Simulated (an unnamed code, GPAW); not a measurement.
**Optical spectrum of H2PtO2 (model structure), level by level**

Settings are changed, step by step, from a base run on H2PtO2 (model structure). The structure is a model built here, which may or may not match a known phase. It was built so: All Ni replaced by Pt in the P-3m1 structure of NiH2O2. The cell is first relaxed with the unnamed code.

Main program and level: GPAW 26.7.0; DFT, PBE, plane-wave PAW (GPAW data sets), scalar-relativistic, RPA, optical limit.

## Step 1: Starting point

The structure is trigonal, space group P-3m1 (No. 164). Conventional cell: a = 3.233 Å, b = 3.233 Å, c = 4.762 Å, α = 90.00°, β = 90.00°, γ = 120.00°. Nearest to Pt lie 6 O at 2.13 Å. O has 1 H at 1.14 Å and 3 Pt at 2.13 Å nearest. Nearest to H lie 1 O at 1.14 Å. All Ni replaced by Pt in the P-3m1 structure of NiH2O2. Farther neighbours and most contacts between anions are not listed.

## Step 2: Relaxation

The structure was built or cut out here, so it is relaxed before any spectrum is computed.

This step: DFT, PBE, plane-wave PAW, default files, scalar-relativistic, relaxation (unnamed code).

Input file input.yaml:

```yaml
crystal:
  lattice:
    - [3.2329932099, -2.9e-09, 0.0]
    - [-1.6164966025, 2.7998542515, 0.0]
    - [0.0, 0.0, 4.76243019]
  atoms:
    - { symbol: Pt, position: [0.0, 0.0, 0.0] }
    - { symbol: O, position: [0.6666666667, 0.3333333333, 0.7847] }
    - { symbol: O, position: [0.3333333333, 0.6666666667, 0.2153] }
    - { symbol: H, position: [0.6666666667, 0.3333333333, 0.5463] }
    - { symbol: H, position: [0.3333333333, 0.6666666667, 0.4537] }
kpoints:
  mp_grid: { grid: [8, 8, 5] }
scf:
  occupations: { method: fermi_dirac, width: 0.05 }
hamiltonian:
  xc: pbe
output:
  forces: true
  stress: true
  write_density: true
  write_potential: true
  elf: true
  volumetric_format: npy
relax:
  f_tol: 0.02
  max_steps: 50
  cell: {}
```

Command:

```sh
$ dft run input.yaml --threads 1 --pin off --max-ram 4096MiB --backend cpu --events-out ev --progress --plain --runs-dir out
```

Numbers of over 12 decimals in the logs are rounded to 6 here.

Output:

```text
Engine: dft, x86_64-unknown-linux-gnu
Pseudopotentials: kind: paw
Pseudopotential: Pt, paw, valence charge 18, recommended cutoff 420 eV (normal), Pt.paw
Pseudopotential: O, paw, valence charge 6, recommended cutoff 420 eV (normal), O.paw
Pseudopotential: H, paw, valence charge 1, recommended cutoff 420 eV (normal), H.paw
Functional definition: PBE
  parameter kappa = 0.804
[...]
cell:  # Å, volume = 48.2916 Å³
    - [3.674961, -3.256102224896995e-9, 0]
    - [-1.837481, 3.182610, 0]
    - [0, 0, 4.128907]
  atoms:
    - { symbol: Pt, position: [0, 0, -5.09952433836627e-19] }
    - { symbol: O, position: [0.666667, 0.333333, 0.811197] }
    - { symbol: O, position: [0.333333, 0.666667, 0.188803] }
    - { symbol: H, position: [0.666667, 0.333333, 0.572939] }
    - { symbol: H, position: [0.333333, 0.666667, 0.427061] }
[key lines of the parts left out:]
SCF converged after 6 iterations
Free energy (F): -13686.300836 eV
Fermi energy:    9.529661 eV
P = ⅓ Tr σ = 0.0085 GPa (0.085 kbar)
```

Elapsed: 49 s, on 1 thread of Intel Xeon Platinum 8488C (Sapphire Rapids), shared host; peak memory 0.4 GiB.

The steps of the relaxation:

```csv
step,energy less that of the first step (eV),largest force component (eV/Å),pressure (GPa),volume (Å³)
1,0.0000,3.0478,14.85,43.11
2,-0.7790,2.3416,1.63,47.26
3,-0.5912,7.2076,13.65,48.49
4,-1.1169,1.2489,0.94,48.24
5,-1.2569,0.7178,1.72,48.92
6,-1.3197,0.2977,-0.15,48.80
7,-1.3257,0.0514,0.09,48.27
8,-1.3264,0.0277,0.08,48.17
9,-1.3293,0.0197,-0.16,47.71
10,-1.3302,0.0063,0.05,47.49
11,-1.3300,0.0002,0.00,47.52
12*,-1.4540,0.0294,2.94,47.52
13,-1.4725,0.1016,0.46,47.85
14,-1.4719,0.0042,0.09,48.29
15,-1.4712,0.0027,0.00,48.48
16*,-1.4766,0.0034,0.03,48.48
17,-1.4774,0.0006,0.01,48.29
18*,-1.4767,0.0003,0.01,48.29
```

Relaxation steps marked * repeat the geometry before them on a plane-wave basis chosen anew for their cell, so energy and pressure can jump there. Relaxation step 3 was tried and not accepted.

The run keeps the 12 symmetry operations that it works with, so distortions that break them were not tested.

```csv
cell as run,before,after,change
a (Å),3.233,3.675,+13.7 %
b (Å),3.233,3.675,+13.7 %
c (Å),4.762,4.129,-13.3 %
volume (Å³/atom),8.62,9.66,+12.0 %
```

The atoms that moved most (Å, as changes of fractional coordinates times the final cell):

```csv
atom,dx,dy,dz,length
H5,0.000,0.000,-0.110,0.110
H4,0.000,0.000,0.110,0.110
O3,0.000,0.000,-0.109,0.109
O2,0.000,0.000,0.109,0.109
```

The relaxed structure:

```xyz
5
Lattice="3.6750 0.0000 0.0000 -1.8375 3.1826 0.0000 0.0000 0.0000 4.1289" Properties=species:S:1:pos:R:3 pbc="T T T"
Pt    0.0000    0.0000    0.0000
O     1.8375    1.0609    3.3494
O     0.0000    2.1217    0.7796
H     1.8375    1.0609    2.3656
H     0.0000    2.1217    1.7633
```

The relaxation ends with a largest force component of 3.0e-4 eV/Å and a pressure of 0.01 GPa.

## Step 3: Ground state

The self-consistent density comes first; it also tells whether there is a gap, which decides the occupations and the need for a Drude term.

This step: DFT, PBE, plane-wave PAW (GPAW data sets), scalar-relativistic, ground state (GPAW 26.7.0).

Input file gs.py:

```python
from ase import Atoms
from ase.dft.bandgap import bandgap
from gpaw import GPAW, PW, FermiDirac

atoms = Atoms(['Pt', 'O', 'O', 'H', 'H'],
              cell=[[3.674961047498, -0.000000003295, 0.000000000000],
                    [-1.837480520895, 3.182609626699, 0.000000000000],
                    [0.000000000000, 0.000000000000, 4.128907049000]],
              scaled_positions=[[1.000000000000, 0.000000000000, 1.000000000000],
                                [0.666666666667, 0.333333333333, 0.811196611500],
                                [0.333333333333, 0.666666666667, 0.188803388500],
                                [0.666666666667, 0.333333333333, 0.572938500300],
                                [0.333333333333, 0.666666666667, 0.427061499700]],
              pbc=[True, True, True])
atoms.calc = GPAW(mode=PW(450), xc='PBE', kpts={'size': (7, 7, 6), 'gamma': True},
                  occupations=FermiDirac(0.05), maxiter=150, txt='gs.txt')
print('energy (eV)', atoms.get_potential_energy())
print('Fermi level (eV)', atoms.calc.get_fermi_level())
print('valence electrons', atoms.calc.get_number_of_electrons())
print('gap (eV)', bandgap(atoms.calc, output=None)[0])
print('direct gap (eV)', bandgap(atoms.calc, direct=True, output=None)[0])
atoms.calc.write('gs.gpw')
```

Command:

```sh
$ OMP_NUM_THREADS=1 python gs.py
```

Output:

```text
__  _  _
 | _ |_)|_||  |
 |__||  | ||/\| - 26.7.0

Versions:
  Python: 3.12.14
  ASE:    3.29.0
  Numpy:  2.5.5
  Scipy:  1.18.1
  Libxc:  7.0.0

Input parameters:
  mode=PW(ecut=450.000000),
  kpts=MonkhorstPack(size=(7, 7, 6), gamma=True),
  maxiter=150,
  occupations=Occupations(name='fermi-dirac', width=0.05, fixmagmom=False),
  xc=XC(name='PBE')

Diagonalizing LCAO Hamiltonian
Converting LCAO to pw mode

[...]
| band index |      eig [eV] | occ [0-2] |
|          0 |       -47.322 |     2.000 |
|        ... |               |           |
|          6 |        -1.684 |     2.000 |
|          7 |        -1.684 |     2.000 |
[...]
|         20 |        16.041 |     0.000 |
|         21 |        18.390 |     0.000 |

No gap
No difference between direct/indirect transitions

--- standard output ---
energy (eV) -23.467027
Fermi level (eV) 5.483372
valence electrons 30.0
gap (eV) 0.0
direct gap (eV) 0.0
[key lines of the parts left out:]
Converged in 9 steps
Free energy:     -23.474854
dipole moment: (-6.161684, -10.672350, -13.845600)  # |e|*Ang
```

This step gave:

* energy: -23.47 eV
* Fermi energy: 5.483 eV
* electrons: 30

There are states at the Fermi level within the smearing, so the occupations stay smeared and the carriers get a Drude term.

## Step 4: Bands for the response

At the fixed density, many empty bands are solved on the mesh of the response, since the spectrum sums over them.

This step: DFT, PBE, plane-wave PAW (GPAW data sets), scalar-relativistic, bands at fixed density (GPAW 26.7.0).

Input file nscf.py:

```python
from ase.dft.bandgap import bandgap
from gpaw import GPAW, FermiDirac

calc = GPAW('gs.gpw').fixed_density(kpts={'size': (10, 10, 8), 'gamma': True}, nbands=40, convergence={'bands': 34},
                                    occupations=FermiDirac(0.05), txt='nscf.txt')
print('gap (eV)', bandgap(calc, output=None)[0])
print('direct gap (eV)', bandgap(calc, direct=True, output=None)[0])
print('top band over the Fermi level (eV)', min(calc.get_eigenvalues(kpt=k)[33] for k in range(len(calc.get_ibz_k_points()))) - calc.get_fermi_level())
calc.write('full.gpw', mode='all')
```

Command:

```sh
$ OMP_NUM_THREADS=1 python nscf.py
```

Output:

```text
Diagonalizing LCAO Hamiltonian
Converting LCAO to pw mode
convergence criteria:
- Maximum integral of absolute [eigenst]ate change: 4e-08 eV^2 / valence electron
maximum number of iterations: 150

SCF iterations
|iter     |      energy | eigst |  dens |
|iter:   1||             | +2.99 |       |
|iter:   2||             | +1.46 |       |
|iter:   3||             | +0.39 |       |
[...]
|iter:  11||             | -6.21 |       |
|iter:  12||             | -6.95 |       |
|iter:  13||             | -7.53c|       |
SCF steps: 13
  __  _  _
 | _ |_)|_||  |
 |__||  | ||/\| - 26.7.0

Versions:
  Python: 3.12.14
  ASE:    3.29.0
  Numpy:  2.5.5
  Scipy:  1.18.1
  Libxc:  7.0.0

Input parameters:
  mode=PW(ecut=450.000000),
  convergence={'bands': 34},
  gpts=array([18, 18, 21]),
  kpts=MonkhorstPack(size=(10, 10, 8), gamma=True),
  maxiter=150,
  nbands=40,
  occupations=Occupations(name='fermi-dirac', width=0.05, fixmagmom=False),
  parallel={},
  xc=XC(name='PBE')

--- standard output ---
gap (eV) 0.0
direct gap (eV) 0.0
top band over the Fermi level (eV) 24.164591
```

## Step 5: Dielectric function, RPA

Local fields let the induced charge screen the field inside the cell, which as a rule lowers ε, most along directions where the density is uneven.

This step: DFT, PBE, plane-wave PAW (GPAW data sets), scalar-relativistic, RPA, optical limit (GPAW 26.7.0).

Input file df.py:

```python
from gpaw.response.df import DielectricFunction

df = DielectricFunction('full.gpw', frequencies={'type': 'nonlinear', 'domega0': 0.03, 'omega2': 8},
                        ecut=50,
                        eta=0.1,
                        nbands=34,
                        rate=0.03,
                        txt='df.txt')
for direction in ['x', 'z']:
    df.get_dielectric_function(xc='RPA', direction=direction, filename=f'df_{direction}.csv')
```

Command:

```sh
$ OMP_NUM_THREADS=1 python df.py
```

Output:

```text
Using integrator: PointIntegrator
NonLinearFrequencyDescriptor(from 0.000 to 81.130 eV, 521 points)
Nonperiodic BCs:  [False False False]
Using integrator: PointIntegrator
NonLinearFrequencyDescriptor(from 0.000 to 81.130 eV, 521 points)
Nonperiodic BCs:  [False False False]
Using integrator: PointIntegrator

Calculating chi0 body with:
    Ground state adapter containing:
    Number of spins: 1
    Number of kpoints: 800
    Number of irreducible kpoints: 94
    Number of completely occupied states: 14
    Number of partially occupied states: 16

[...]
Integral kind: spectral function wings

Calculating drude chi0 with:
    Number of frequency points:521
    Plasma frequency decay rate: 0.03 eV

    Ground state adapter containing:
    Number of spins: 1
    Number of kpoints: 800
    Number of irreducible kpoints: 94
    Number of completely occupied states: 14
    Number of partially occupied states: 16

Symmetries of q_c:
    Direct symmetries (Uq -> q): 12
    Indirect symmetries (TUq -> q): 0
In total 12 allowed symmetries.

94 groups of equivalent kpoints. 88.25% reduction.

Integral kind: intraband
Plasma frequency:
[[3.96+0.j 0.  -0.j 0.  +0.j]
 [0.  -0.j 3.96+0.j 0.  -0.j]
 [0.  +0.j 0.  -0.j 1.18+0.j]]
```

The Im ε has structure finer than the step of the table below, so its rows give means over 0.5 eV, whole bins alone (the curve runs from 0.305 to 15.0 eV). Peaks (eV: height): E ∥ x 0.62: 22.4, 2.66: 5.51, 5.08: 6.01; E ∥ z 2.10: 1.71, 2.59: 1.60, 6.18: 4.73, 8.45: 2.95, 9.75: 3.24.

Sum at mesh points, not converged in k. Table of Im ε by photon energy; means over each step:

```csv
photon energy (eV),E ∥ x,E ∥ z
1.0,15.4,1.47
1.5,3.05,0.491
2.0,1.51,1.01
2.5,4.47,1.20
3.0,2.74,0.916
3.5,1.35,1.21
4.0,1.39,1.54
4.5,2.77,1.62
5.0,5.35,2.30
5.5,4.52,2.49
6.0,3.20,3.81
6.5,2.73,3.50
7.0,2.71,2.38
7.5,2.43,2.15
8.0,1.99,2.45
8.5,2.15,2.76
9.0,1.63,2.41
9.5,1.67,2.72
10.0,1.58,2.85
10.5,1.58,1.94
11.0,1.43,1.78
11.5,1.69,1.81
12.0,1.67,1.51
12.5,1.35,1.25
13.0,1.34,1.57
13.5,1.54,1.67
14.0,1.42,1.74
14.5,1.10,1.91
```

## Step 6: ALDA kernel

ALDA on top of RPA lets exchange and correlation respond too.

This step: DFT, PBE, plane-wave PAW (GPAW data sets), scalar-relativistic, linear-response TDDFT with the ALDA kernel, optical limit (GPAW 26.7.0).

Changes to df.py since step 5:

```diff
@@ -8,3 +8,3 @@
                         txt='df.txt')
-for direction in ['x', 'z']:
-    df.get_dielectric_function(xc='RPA', direction=direction, filename=f'df_{direction}.csv')
+for direction in ['x']:
+    df.get_dielectric_function(xc='ALDA', direction=direction, filename=f'df_{direction}.csv')
```

Command:

```sh
$ OMP_NUM_THREADS=1 python df.py
```

Output:

```text
Using integrator: PointIntegrator
NonLinearFrequencyDescriptor(from 0.000 to 81.130 eV, 521 points)
Nonperiodic BCs:  [False False False]
Using integrator: PointIntegrator
NonLinearFrequencyDescriptor(from 0.000 to 81.130 eV, 521 points)
Nonperiodic BCs:  [False False False]
Using integrator: PointIntegrator

Calculating chi0 body with:
    Ground state adapter containing:
    Number of spins: 1
    Number of kpoints: 800
    Number of irreducible kpoints: 94
    Number of completely occupied states: 14
    Number of partially occupied states: 16

[...]
Integral kind: spectral function wings

Calculating drude chi0 with:
    Number of frequency points:521
    Plasma frequency decay rate: 0.03 eV

    Ground state adapter containing:
    Number of spins: 1
    Number of kpoints: 800
    Number of irreducible kpoints: 94
    Number of completely occupied states: 14
    Number of partially occupied states: 16

Symmetries of q_c:
    Direct symmetries (Uq -> q): 12
    Indirect symmetries (TUq -> q): 0
In total 12 allowed symmetries.

94 groups of equivalent kpoints. 88.25% reduction.

Integral kind: intraband
Plasma frequency:
[[3.96+0.j 0.  -0.j 0.  +0.j]
 [0.  -0.j 3.96+0.j 0.  -0.j]
 [0.  +0.j 0.  -0.j 1.18+0.j]]
```

The Im ε has structure finer than the step of the table below, so its rows give means over 0.25 eV, whole bins alone (the curve runs from 0.305 to 15.0 eV). Peaks (eV: height): base run 0.619: 22.4, 2.663: 5.51, 5.077: 6.01; ALDA kernel 0.619: 22.6, 2.663: 5.53, 5.077: 6.24.

The runs together. Im ε against photon energy; means over each step:

```csv
photon energy (eV),base run,ALDA kernel
0.50,21.9,21.9
0.75,21.1,21.2
1.00,16.3,16.4
1.25,6.80,6.83
1.50,2.66,2.67
1.75,1.29,1.29
2.00,1.46,1.46
2.25,2.33,2.34
2.50,4.94,4.96
2.75,4.75,4.77
3.00,2.55,2.57
3.25,1.60,1.60
3.50,1.35,1.35
3.75,1.20,1.21
4.00,1.40,1.41
4.25,1.64,1.66
4.50,2.80,2.87
4.75,4.13,4.28
5.00,5.74,5.97
5.25,5.23,5.40
5.50,4.60,4.72
5.75,3.67,3.75
6.00,3.11,3.18
6.25,3.02,3.07
6.50,2.65,2.69
6.75,2.68,2.73
7.00,2.65,2.71
7.25,2.81,2.87
7.50,2.41,2.44
7.75,2.16,2.19
8.00,1.87,1.89
8.25,2.18,2.21
8.50,2.20,2.21
8.75,1.81,1.82
9.00,1.61,1.62
9.25,1.65,1.66
9.50,1.73,1.75
9.75,1.45,1.47
10.00,1.60,1.63
10.25,1.78,1.81
10.50,1.59,1.62
10.75,1.28,1.32
11.00,1.44,1.51
11.25,1.60,1.68
11.50,1.68,1.77
11.75,1.73,1.81
12.00,1.69,1.75
12.25,1.55,1.60
12.50,1.30,1.35
12.75,1.32,1.36
13.00,1.32,1.37
13.25,1.42,1.48
13.50,1.56,1.61
13.75,1.54,1.55
14.00,1.45,1.46
14.25,1.23,1.23
14.50,1.09,1.11
14.75,1.03,1.05
```

## Step 7: Local-field cutoff, 20 eV

The size of the dielectric matrix is changed.

This step: DFT, PBE, plane-wave PAW (GPAW data sets), scalar-relativistic, RPA, optical limit (GPAW 26.7.0).

Input file df.py:

```python
from gpaw.response.df import DielectricFunction

df = DielectricFunction('full.gpw', frequencies={'type': 'nonlinear', 'domega0': 0.03, 'omega2': 8},
                        ecut=20,
                        eta=0.1,
                        nbands=34,
                        rate=0.03,
                        txt='df.txt')
for direction in ['z']:
    df.get_dielectric_function(xc='RPA', direction=direction, filename=f'df_{direction}.csv')
```

Command:

```sh
$ OMP_NUM_THREADS=1 python df.py
```

Output:

```text
Using integrator: PointIntegrator
NonLinearFrequencyDescriptor(from 0.000 to 81.130 eV, 521 points)
Nonperiodic BCs:  [False False False]
Using integrator: PointIntegrator
NonLinearFrequencyDescriptor(from 0.000 to 81.130 eV, 521 points)
Nonperiodic BCs:  [False False False]
Using integrator: PointIntegrator

Calculating chi0 body with:
    Ground state adapter containing:
    Number of spins: 1
    Number of kpoints: 800
    Number of irreducible kpoints: 94
    Number of completely occupied states: 14
    Number of partially occupied states: 16

[...]
Integral kind: spectral function wings

Calculating drude chi0 with:
    Number of frequency points:521
    Plasma frequency decay rate: 0.03 eV

    Ground state adapter containing:
    Number of spins: 1
    Number of kpoints: 800
    Number of irreducible kpoints: 94
    Number of completely occupied states: 14
    Number of partially occupied states: 16

Symmetries of q_c:
    Direct symmetries (Uq -> q): 12
    Indirect symmetries (TUq -> q): 0
In total 12 allowed symmetries.

94 groups of equivalent kpoints. 88.25% reduction.

Integral kind: intraband
Plasma frequency:
[[3.96-0.j 0.  +0.j 0.  +0.j]
 [0.  +0.j 3.96-0.j 0.  +0.j]
 [0.  +0.j 0.  +0.j 1.18+0.j]]
```

The local-field cutoff is low, so local fields may not be converged.

(Continued in part 2 of 2.)

[Machine, clock and banner lines and Python warnings are left out of the logs.]

[Logs are printed without paths, hosts, clocks, repeated set-up lines and the standing remarks that a program may print on its own settings, such as how far it seeks lower states.]

[Hosts, paths, dates, database ids (printed as entryN), source tags and the programs' standing remarks are cut or masked in the printed files.]
